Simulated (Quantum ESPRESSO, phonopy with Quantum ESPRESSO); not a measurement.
# Be2C (Fm-3m): phonons against volume, part 8 of 10

Wanted: mode Grüneisen parameters of Be2C and a free-energy fit over volumes.

Measurements to reproduce:
- heat capacity C_P per formula unit 43.3 J/mol/K near room temperature (given in “High-Throughput Prediction of Finite-Temperature Properties using the Quasi-Harmonic Approximation”, 2016, arXiv:1603.06924)

Quantum ESPRESSO 7.5; DFT LDA, scalar-relativistic, plane waves, GBRV ultrasoft pseudopotentials.

So far. Step 16 (Lattice dynamics at this volume, V/V0 0.985): The time given is that of the 2 pw.x runs on displaced cells behind this step. Step 17 (Ground state at this cell, V/V0 1.03): The run ends at a pressure of -6.13 GPa.

The database entry behind the starting cell differs from later determinations by our own check (0.1 to 0.3 % short, probably kX units), so it need not match the best structure at ambient conditions.

## (18) Zone-centre response

In a polar crystal the Born charges and ε∞ give the long-range dipole term that a finite supercell misses. They are those of this k-mesh and were not tested on a denser one; where the gap is small they converge slowly, and the LO modes with them.

Input file ph.in:

```
phonons
&INPUTPH
  prefix = 'x'
  outdir = './tmp'
  fildyn = 'x.dyn'
  tr2_ph = 1.0d-18
  epsil  = .true.
/
0.000000000 0.000000000 0.000000000
```

Input file scf.in:

```
&CONTROL
  calculation = 'scf'
  prefix      = 'x'
  outdir      = './tmp'
  pseudo_dir  = './pseudo'
  tprnfor     = .true.
  tstress     = .true.
/
&SYSTEM
  ibrav       = 0
  nat         = 3
  ntyp        = 2
  ecutwfc     = 45.0
  ecutrho     = 270.0
  occupations = 'fixed'
  nbnd        = 8
/
&ELECTRONS
  conv_thr         = 1.0d-12
  mixing_beta      = 0.7
  electron_maxstep = 100
/
ATOMIC_SPECIES
 Be      9.0122  Be.upf
 C      12.0110  C.upf
CELL_PARAMETERS angstrom
     0.000000000    2.155878528    2.155878528
     2.155878528    0.000000000    2.155878528
     2.155878528    2.155878528    0.000000000
ATOMIC_POSITIONS crystal
 Be     0.250000000   0.250000000   0.250000000
 Be     0.750000000   0.750000000   0.750000000
 C      0.000000000   0.000000000   0.000000000
K_POINTS automatic
 12 12 12 0 0 0
```

On the command line:

```console
$ OMP_NUM_THREADS=1 mpirun -n 8 ph.x -nk 8 -in ph.in > ph.out
```

The program printed:

```text
[banner, memory and clock lines left out]
Program PHONON v.7.5

     ./tmp/x.save/

     IMPORTANT: XC functional enforced from input :
     Exchange-correlation= PZ
                           (   1   1   0   0   0   0   0)
     Any further DFT definition will be discarded
     Please, verify this is what you really want

     G-vector sticks info

     Reading collected, re-writing distributed wavefunctions in ./tmp/

     Number and degeneracy of irreps per q-point
       N         xq(1)         xq(2)         xq(3)   N irreps
[...]
freq (    1) =      -0.502100 [THz] =     -16.748238 [cm-1]
     freq (    2) =      -0.502100 [THz] =     -16.748238 [cm-1]
     freq (    3) =      -0.502100 [THz] =     -16.748238 [cm-1]
[...]
freq (    8) =      20.909039 [THz] =     697.450463 [cm-1]
     freq (    9) =      20.909039 [THz] =     697.450463 [cm-1]
 **************************************************************************

     Mode symmetry, O_h (m-3m)  point group:

     freq (   1-   3) =        -16.7  [cm-1]   --> T_1u G_15  G_4- I
     freq (   4-   6) =        640.5  [cm-1]   --> T_1u G_15  G_4- I
     freq (   7-   9) =        697.5  [cm-1]   --> T_2g G_25' G_5+ R
```

Elapsed: 24 s, on 8 MPI ranks of Arm Neoverse V2, shared host; 3.2 min of CPU time.

ε∞:

```
6.92 0.00 0.00
0.00 6.92 0.00
0.00 0.00 6.92
```

The Born charges sum to zero within 0.030 e; the rest is removed before use. Acoustic frequencies in this log differ from zero by the error of the sum rule, which ph.x does not impose.

## (19) A displaced supercell

One atom (for the harmonic constants) or a pair of atoms (for the cubic ones) is moved by a few hundredths of an ångström; the forces on all atoms give a column of force constants. The threshold is tight because the forces are small.

System of this step: Be2C. The cell holds 81 atoms: 54 Be and 27 C. Cell: a = 9.147 Å, b = 9.147 Å, c = 9.147 Å, α = 60.0°, β = 60.0°, γ = 60.0°. It derives from Be2C, repeated 3×3×3.

Input file disp-00001.in:

```
&CONTROL
  calculation = 'scf'
  prefix      = 'x'
  outdir      = './tmp'
  pseudo_dir  = './pseudo'
  tprnfor     = .true.
  disk_io     = 'none'
/
&SYSTEM
  ibrav       = 0
  nat         = 81
  ntyp        = 2
  ecutwfc     = 45.0
  ecutrho     = 270.0
  occupations = 'fixed'
  nbnd        = 164
/
&ELECTRONS
  conv_thr         = 1.0d-11
  mixing_beta      = 0.7
  electron_maxstep = 100
/
ATOMIC_SPECIES
 Be      9.0122  Be.upf
 C      12.0110  C.upf
CELL_PARAMETERS angstrom
     0.000000000    6.467635585    6.467635585
     6.467635585    0.000000000    6.467635585
     6.467635585    6.467635585    0.000000000
ATOMIC_POSITIONS crystal
 Be     0.085519934   0.083333333   0.083333333
 Be     0.416666667   0.083333333   0.083333333
 Be     0.750000000   0.083333333   0.083333333
 Be     0.083333333   0.416666667   0.083333333
 Be     0.416666667   0.416666667   0.083333333
 Be     0.750000000   0.416666667   0.083333333
 Be     0.083333333   0.750000000   0.083333333
 Be     0.416666667   0.750000000   0.083333333
 Be     0.750000000   0.750000000   0.083333333
 Be     0.083333333   0.083333333   0.416666667
 Be     0.416666667   0.083333333   0.416666667
 Be     0.750000000   0.083333333   0.416666667
 Be     0.083333333   0.416666667   0.416666667
 Be     0.416666667   0.416666667   0.416666667
 Be     0.750000000   0.416666667   0.416666667
 Be     0.083333333   0.750000000   0.416666667
 Be     0.416666667   0.750000000   0.416666667
 Be     0.750000000   0.750000000   0.416666667
 Be     0.083333333   0.083333333   0.750000000
 Be     0.416666667   0.083333333   0.750000000
 Be     0.750000000   0.083333333   0.750000000
 Be     0.083333333   0.416666667   0.750000000
 Be     0.416666667   0.416666667   0.750000000
 Be     0.750000000   0.416666667   0.750000000
 Be     0.083333333   0.750000000   0.750000000
 Be     0.416666667   0.750000000   0.750000000
 Be     0.750000000   0.750000000   0.750000000
 Be     0.250000000   0.250000000   0.250000000
 Be     0.583333333   0.250000000   0.250000000
 Be     0.916666667   0.250000000   0.250000000
 Be     0.250000000   0.583333333   0.250000000
 Be     0.583333333   0.583333333   0.250000000
 Be     0.916666667   0.583333333   0.250000000
 Be     0.250000000   0.916666667   0.250000000
 Be     0.583333333   0.916666667   0.250000000
 Be     0.916666667   0.916666667   0.250000000
 Be     0.250000000   0.250000000   0.583333333
 Be     0.583333333   0.250000000   0.583333333
 Be     0.916666667   0.250000000   0.583333333
 Be     0.250000000   0.583333333   0.583333333
 Be     0.583333333   0.583333333   0.583333333
 Be     0.916666667   0.583333333   0.583333333
 Be     0.250000000   0.916666667   0.583333333
 Be     0.583333333   0.916666667   0.583333333
 Be     0.916666667   0.916666667   0.583333333
 Be     0.250000000   0.250000000   0.916666667
 Be     0.583333333   0.250000000   0.916666667
 Be     0.916666667   0.250000000   0.916666667
 Be     0.250000000   0.583333333   0.916666667
 Be     0.583333333   0.583333333   0.916666667
 Be     0.916666667   0.583333333   0.916666667
 Be     0.250000000   0.916666667   0.916666667
 Be     0.583333333   0.916666667   0.916666667
 Be     0.916666667   0.916666667   0.916666667
 C      0.000000000   0.000000000   0.000000000
 C      0.333333333   0.000000000   0.000000000
 C      0.666666667   0.000000000   0.000000000
 C      0.000000000   0.333333333   0.000000000
 C      0.333333333   0.333333333   0.000000000
 C      0.666666667   0.333333333   0.000000000
 C      0.000000000   0.666666667   0.000000000
 C      0.333333333   0.666666667   0.000000000
 C      0.666666667   0.666666667   0.000000000
 C      0.000000000   0.000000000   0.333333333
 C      0.333333333   0.000000000   0.333333333
 C      0.666666667   0.000000000   0.333333333
 C      0.000000000   0.333333333   0.333333333
 C      0.333333333   0.333333333   0.333333333
 C      0.666666667   0.333333333   0.333333333
 C      0.000000000   0.666666667   0.333333333
 C      0.333333333   0.666666667   0.333333333
 C      0.666666667   0.666666667   0.333333333
 C      0.000000000   0.000000000   0.666666667
 C      0.333333333   0.000000000   0.666666667
 C      0.666666667   0.000000000   0.666666667
 C      0.000000000   0.333333333   0.666666667
 C      0.333333333   0.333333333   0.666666667
 C      0.666666667   0.333333333   0.666666667
 C      0.000000000   0.666666667   0.666666667
 C      0.333333333   0.666666667   0.666666667
 C      0.666666667   0.666666667   0.666666667
K_POINTS automatic
 3 3 3 0 0 0
```

On the command line:

```console
$ OMP_NUM_THREADS=1 mpirun -n 4 pw.x -nk 4 -in disp-00001.in > disp-00001.out
```

The program printed:

```text
[banner, memory and clock lines left out]
Program PWSCF v.7.5

     Message from routine setup:
     using ibrav=0 with symmetry is DISCOURAGED, use correct ibrav instead

     G-vector sticks info

     bravais-lattice index     =            0
     lattice parameter (alat)  =      17.2846  a.u.
     unit-cell volume          =    3651.4320 (a.u.)^3
     number of atoms/cell      =           81
     number of atomic types    =            2
     number of electrons       =       324.00
[...]
atom    1 type  1   force =     0.00017912   -0.00708699   -0.00708699
     atom    2 type  1   force =     0.00012708    0.00051233    0.00051233
     atom    3 type  1   force =    -0.00012774    0.00050649    0.00050649
[...]
atom   80 type  2   force =    -0.00005605    0.00000106    0.00000106
     atom   81 type  2   force =     0.00005613    0.00000051    0.00000051

     Total force =     0.011363     Total SCF correction =     0.000002
     Message from routine punch:
     Nothing written, as per user request (disk_io='none')
[key lines of the parts left out:]
!    total energy              =   -1824.72317809 Ry
convergence has been achieved in  16 iterations
```

Elapsed: 14 min, on 4 MPI ranks.

## (20) Lattice dynamics at this volume, V/V0 1.03

This step: DFT LDA, scalar-relativistic, plane waves, GBRV ultrasoft pseudopotentials (phonopy with Quantum ESPRESSO 4.10.0 / 7.5).

Elapsed: 14 min, on 8 threads.

No mode is imaginary beyond numerical noise along the path. The highest zone-centre mode (no LO–TO term) moved by -3.5 % for a volume change of +3.0 %.

The time given is that of the 2 pw.x runs on displaced cells behind this step.

## (21) Self-consistent run, V/V0 0.97

A tight ground state at this cell gives the energy of this member; its pressure is the stress at this cutoff, which can carry an offset from the finite basis.

This step: DFT LDA, scalar-relativistic, plane waves, GBRV ultrasoft pseudopotentials (Quantum ESPRESSO 7.5).

System of this step: Be2C. It takes space group Fm-3m (No. 225, cubic). The conventional cell has a = 4.226 Å, b = 4.226 Å, c = 4.226 Å, α = 90.00°, β = 90.00°, γ = 90.00°. Be has 4 C at 1.83 Å nearest. C has 8 Be at 1.83 Å nearest. Farther neighbours are not listed.

Edit scf.in of step 18 so:

```diff
@@ -26,5 +26,5 @@
 CELL_PARAMETERS angstrom
-     0.000000000    2.155878528    2.155878528
-     2.155878528    0.000000000    2.155878528
-     2.155878528    2.155878528    0.000000000
+     0.000000000    2.113176587    2.113176587
+     2.113176587    0.000000000    2.113176587
+     2.113176587    2.113176587    0.000000000
 ATOMIC_POSITIONS crystal
```

On the command line:

```console
$ OMP_NUM_THREADS=1 mpirun -n 8 pw.x -nk 8 -in scf.in > scf.out
```

The program printed:

```text
[banner, memory and clock lines left out]
Program PWSCF v.7.5

     Message from routine setup:
     using ibrav=0 with symmetry is DISCOURAGED, use correct ibrav instead

     G-vector sticks info

     bravais-lattice index     =            0
     lattice parameter (alat)  =       5.6474  a.u.
     unit-cell volume          =     127.3603 (a.u.)^3
     number of atoms/cell      =            3
     number of atomic types    =            2
     number of electrons       =        12.00
[...]
atom    3 type  2   force =    -0.00000000    0.00000000    0.00000000

     Total force =     0.000000     Total SCF correction =     0.000000

     Computing stress (Cartesian axis) and pressure

          total   stress  (Ry/bohr**3)                   (kbar)     P=       68.90
   0.00046840  -0.00000000  -0.00000000           68.90       -0.00       -0.00
  -0.00000000   0.00046840  -0.00000000           -0.00       68.90       -0.00
  -0.00000000  -0.00000000   0.00046840           -0.00       -0.00       68.90

     XML data file, charge density, pseudopotentials, collected wavefunctions
[key lines of the parts left out:]
!    total energy              =     -67.58218519 Ry
convergence has been achieved in  14 iterations
```

It took 1.8 s on 8 MPI ranks; 14 s of CPU time.

The run ends at a pressure of 6.89 GPa.

## (22) Zone-centre response

In a polar crystal the Born charges and ε∞ give the long-range dipole term that a finite supercell misses. They are those of this k-mesh and were not tested on a denser one; where the gap is small they converge slowly, and the LO modes with them.

ph.in is that of step 18.

scf.in is that of step 21.

On the command line:

```console
$ OMP_NUM_THREADS=1 mpirun -n 8 ph.x -nk 8 -in ph.in > ph.out
```

The program printed:

```text
[banner, memory and clock lines left out]
Program PHONON v.7.5

     ./tmp/x.save/

     IMPORTANT: XC functional enforced from input :
     Exchange-correlation= PZ
                           (   1   1   0   0   0   0   0)
     Any further DFT definition will be discarded
     Please, verify this is what you really want

     G-vector sticks info

     Reading collected, re-writing distributed wavefunctions in ./tmp/

     Number and degeneracy of irreps per q-point
       N         xq(1)         xq(2)         xq(3)   N irreps
[...]
freq (    1) =      -0.890200 [THz] =     -29.693871 [cm-1]
     freq (    2) =      -0.890200 [THz] =     -29.693871 [cm-1]
     freq (    3) =      -0.890200 [THz] =     -29.693871 [cm-1]
[...]
freq (    8) =      22.435205 [THz] =     748.357895 [cm-1]
     freq (    9) =      22.435205 [THz] =     748.357895 [cm-1]
 **************************************************************************

     Mode symmetry, O_h (m-3m)  point group:

     freq (   1-   3) =        -29.7  [cm-1]   --> T_1u G_15  G_4- I
     freq (   4-   6) =        711.3  [cm-1]   --> T_1u G_15  G_4- I
     freq (   7-   9) =        748.4  [cm-1]   --> T_2g G_25' G_5+ R
```

The job ended after 23 s (8 MPI ranks).

ε∞:

```
6.79 0.00 0.00
0.00 6.79 0.00
0.00 0.00 6.79
```

The Born charges sum to zero within 0.030 e; the rest is removed before use. Acoustic frequencies in this log differ from zero by the error of the sum rule, which ph.x does not impose.

## (23) Forces on a displaced cell

One atom (for the harmonic constants) or a pair of atoms (for the cubic ones) is moved by a few hundredths of an ångström; the forces on all atoms give a column of force constants. The threshold is tight because the forces are small.

System of this step: Be2C. The cell holds 81 atoms: 54 Be and 27 C. Cell: a = 8.965 Å, b = 8.965 Å, c = 8.965 Å, α = 60.0°, β = 60.0°, γ = 60.0°. It derives from Be2C, repeated 3×3×3.

Edit disp-00001.in of step 19 so:

```diff
@@ -26,7 +26,7 @@
 CELL_PARAMETERS angstrom
-     0.000000000    6.467635585    6.467635585
-     6.467635585    0.000000000    6.467635585
-     6.467635585    6.467635585    0.000000000
+     0.000000000    6.339529762    6.339529762
+     6.339529762    0.000000000    6.339529762
+     6.339529762    6.339529762    0.000000000
 ATOMIC_POSITIONS crystal
- Be     0.085519934   0.083333333   0.083333333
+ Be     0.085564120   0.083333333   0.083333333
  Be     0.416666667   0.083333333   0.083333333
```

On the command line:

```console
$ OMP_NUM_THREADS=1 mpirun -n 4 pw.x -nk 4 -in disp-00001.in > disp-00001.out
```

The program printed:

```text
[banner, memory and clock lines left out]
Program PWSCF v.7.5

     Message from routine setup:
     using ibrav=0 with symmetry is DISCOURAGED, use correct ibrav instead

     G-vector sticks info

     bravais-lattice index     =            0
     lattice parameter (alat)  =      16.9422  a.u.
     unit-cell volume          =    3438.7273 (a.u.)^3
     number of atoms/cell      =           81
     number of atomic types    =            2
     number of electrons       =       324.00
[...]
atom    1 type  1   force =     0.00021843   -0.00819701   -0.00819701
     atom    2 type  1   force =     0.00012378    0.00053802    0.00053802
     atom    3 type  1   force =    -0.00012426    0.00053232    0.00053232
[...]
atom   80 type  2   force =    -0.00005797    0.00000068    0.00000068
     atom   81 type  2   force =     0.00005804    0.00000010    0.00000010

     Total force =     0.013063     Total SCF correction =     0.000003
     Message from routine punch:
     Nothing written, as per user request (disk_io='none')
[key lines of the parts left out:]
!    total energy              =   -1824.71848621 Ry
convergence has been achieved in  16 iterations
```

The job ended after 14 min (4 MPI ranks).

## (24) Phonons, V/V0 0.97

This step: DFT LDA, scalar-relativistic, plane waves, GBRV ultrasoft pseudopotentials (phonopy with Quantum ESPRESSO 4.10.0 / 7.5).

The job ended after 14 min (8 threads).

Phonopy, LO-TO term from ph.x's tensors. Phonon branches along the path, in cm⁻¹:

```
    point  branch 1  branch 2  branch 3  branch 4  branch 5  branch 6  branch 7  branch 8  branch 9
        Γ         0         0         0       712       712       750       750       750       997
  halfway       314       314       559       629       674       674       786       786      1009
        X       450       450       462       675       675       771       771       855       997
  halfway       447       461       487       662       698       770       773       844       979
        U       452       491       538       623       750       761       777       813       936
jump to K       452       491       538       623       750       761       777       813       936
  halfway       340       379       545       648       663       753       767       768       955
        Γ         0         0         0       712       712       750       750       750       997
  halfway       302       302       470       691       691       742       742       750       971
        L       451       451       658       658       667       729       729       845       851
  halfway       472       487       572       644       698       721       810       832       872
        W       421       501       616       616       678       782       782       875       885
  halfway       430       487       505       677       682       753       801       833       962
        X       450       450       462       675       675       771       771       855       997
```

The phonon branches as a text plot (rows in cm⁻¹):

```
    992 |***************         ***********                  ***
    950 |               ***     *           ****             *
    908 |                  *****                *          **
    866 |            **                          ***********   **
    823 |          **  ****                          ***    ***
    781 |  **************************           *    *  **** ****
    739 |**              ********************************   ***
    697 |*****    *   ***   **   **************   ***************
    655 |     **** *******    *****            *********   **   *
    612 |     **          * ****               *  ***   ***
    570 |     ****         ***               **      ****  **
    528 |         *      *****  *
    486 |          ** *****                 *       *************
    443 |    *     ************* **             *****  ***  *****
    401 |         *           **               *          **
    359 |       **              *          * **
    317 |  ** **                   **       *
    275 |                        **
    232 |    *                           ***
    190 |  **                      **
    148 | *                          *   **
    106 | *                          *  *
     63 |                               *
     21 |*                            **
         Γ           X  U|K            Γ         L        W     X
```

No mode is imaginary beyond numerical noise along the path. The highest zone-centre mode (no LO–TO term) moved by +3.6 % for a volume change of -3.0 %.

The time given is that of the 2 pw.x runs on displaced cells behind this step.

(Continued in part 9 of 10.)

[Logs are printed without paths, hosts, clocks, repeated set-up lines and the standing remarks that a program may print on its own settings, such as how far it seeks lower states.]

[Hosts, paths, dates, database ids (printed as entryN), source tags and the programs' standing remarks are cut or masked in the printed files.]

[A step with changed settings may run another functional than the one named; its input shows which.]

[Of the runs on displaced cells, only some may be shown.]
